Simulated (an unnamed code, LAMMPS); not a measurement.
## Liquid dimethyl carbonate at 300 K (108 atoms): a reference run and its variants

Density of this cell: 1.07 g/cm³. The cell holds 108 atoms: 27 C, 27 O and 54 H. Cell: a = 10.785 Å, b = 10.785 Å, c = 10.785 Å, α = 90.0°, β = 90.0°, γ = 90.0°. 9 dimethyl carbonate placed at random, at 1.07 g/cm³; overlaps pushed apart, then 10 ps at 400 K with MMFF94 bonds, angles, torsions, charges and radii (Halgren, J. Comput. Chem. 17, 490 (1996)) in harmonic and 12-6 forms. Snapshot after 20 ps at 300 K and fixed volume. The starting density is a measured one.

Geometry: as built.

Reference run: Kohn-Sham DFT, PBE+D4, PAW (set soft_2), plane waves (unnamed code), cutoff 420 eV, Γ point, gaussian smearing of 0.025 eV.

- r.m.s. force component: 0.9843 eV/Å
- pressure: 0.5802 GPa
- gap (highest filled to lowest empty level): 5.329 eV
- SCF cycles: 10
- time: 9 s on 4 threads of Intel Xeon Platinum 8488C (Sapphire Rapids), shared host

Variants, in no order:
A. cutoff 250 eV
B. dispersion D3(BJ)
C. functional RPBE+D4

**Question.** Rank the variants by how far their forces lie from the reference's, least first.

B, C, A.

| variant | Δ force, r.m.s. (meV/Å) | share of r.m.s. force (%) |
| --- | --- | --- |
| B. dispersion D3(BJ) | 4.14 | 0.420 |
| C. functional RPBE+D4 | 98.1 | 9.97 |
| A. cutoff 250 eV | 378 | 38.4 |

[Hosts, paths, dates, database ids (printed as entryN), source tags and the programs' standing remarks are cut or masked in the printed files.]

[The MMFF94 radii named for the starting cell were scaled by 0.96; in molecules described by MMFF94, hydrogen bound to N, O or S took a small fixed 12-6 site in their place.]
